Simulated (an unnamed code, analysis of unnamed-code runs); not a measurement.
### Mg2TiO4 (Imma), V_Mg hop (3.5 Å): barriers by charge state

The cell holds 55 atoms: 15 Mg, 8 Ti and 32 O. Cell: a = 8.408 Å, b = 8.408 Å, c = 8.478 Å, α = 90.0°, β = 90.0°, γ = 89.7°. It derives from Mg2TiO4 (space group Imma). Nearest the centre at fractional (0.938, 0.562, 0.307): O50 at 1.12 Å, Mg13 at 1.78 Å, O39 at 2.37 Å, O55 at 2.41 Å, O31 at 2.44 Å, Ti21 at 2.65 Å, Mg8 at 2.67 Å, Ti19 at 2.68 Å.

- method: plane-wave PAW DFT, PBEsol; nudged elastic band between two relaxed defect structures (and 2 further levels or steps)
- program: the unnamed code and analysis of the unnamed code runs 0.2.0
- settings of one run: cutoff 420 eV, 1×1×1 k-mesh, smearing width 0.01 eV, hop length ideal 3.46533 Å, images 5, climbing True, optimiser quadratic models, initial path idpp, NEB f tol 0.04 eV/Å
- cost: 2 runs, 53 min in all on 4 threads of Arm Neoverse V1, shared host (the runs of this entry)
- notes: One k-point samples the zone, so gaps and level spacings can miss the band edges. The program’s warnings: symmetry auto disabled. Limits: one k-point off the zone centre stands for the whole zone; periodic copies of the defect are only 8.4 Å apart.
- barrier at charge minus 2: 1.46 eV
- barrier at charge 0: 1.54 eV

The barrier is lowest at charge −2 (1.46 eV) and highest at 0 (1.54 eV). No image-charge correction is applied.

[Hosts, paths, dates, database ids (printed as entryN), source tags and the programs' standing remarks are cut or masked in the printed files.]
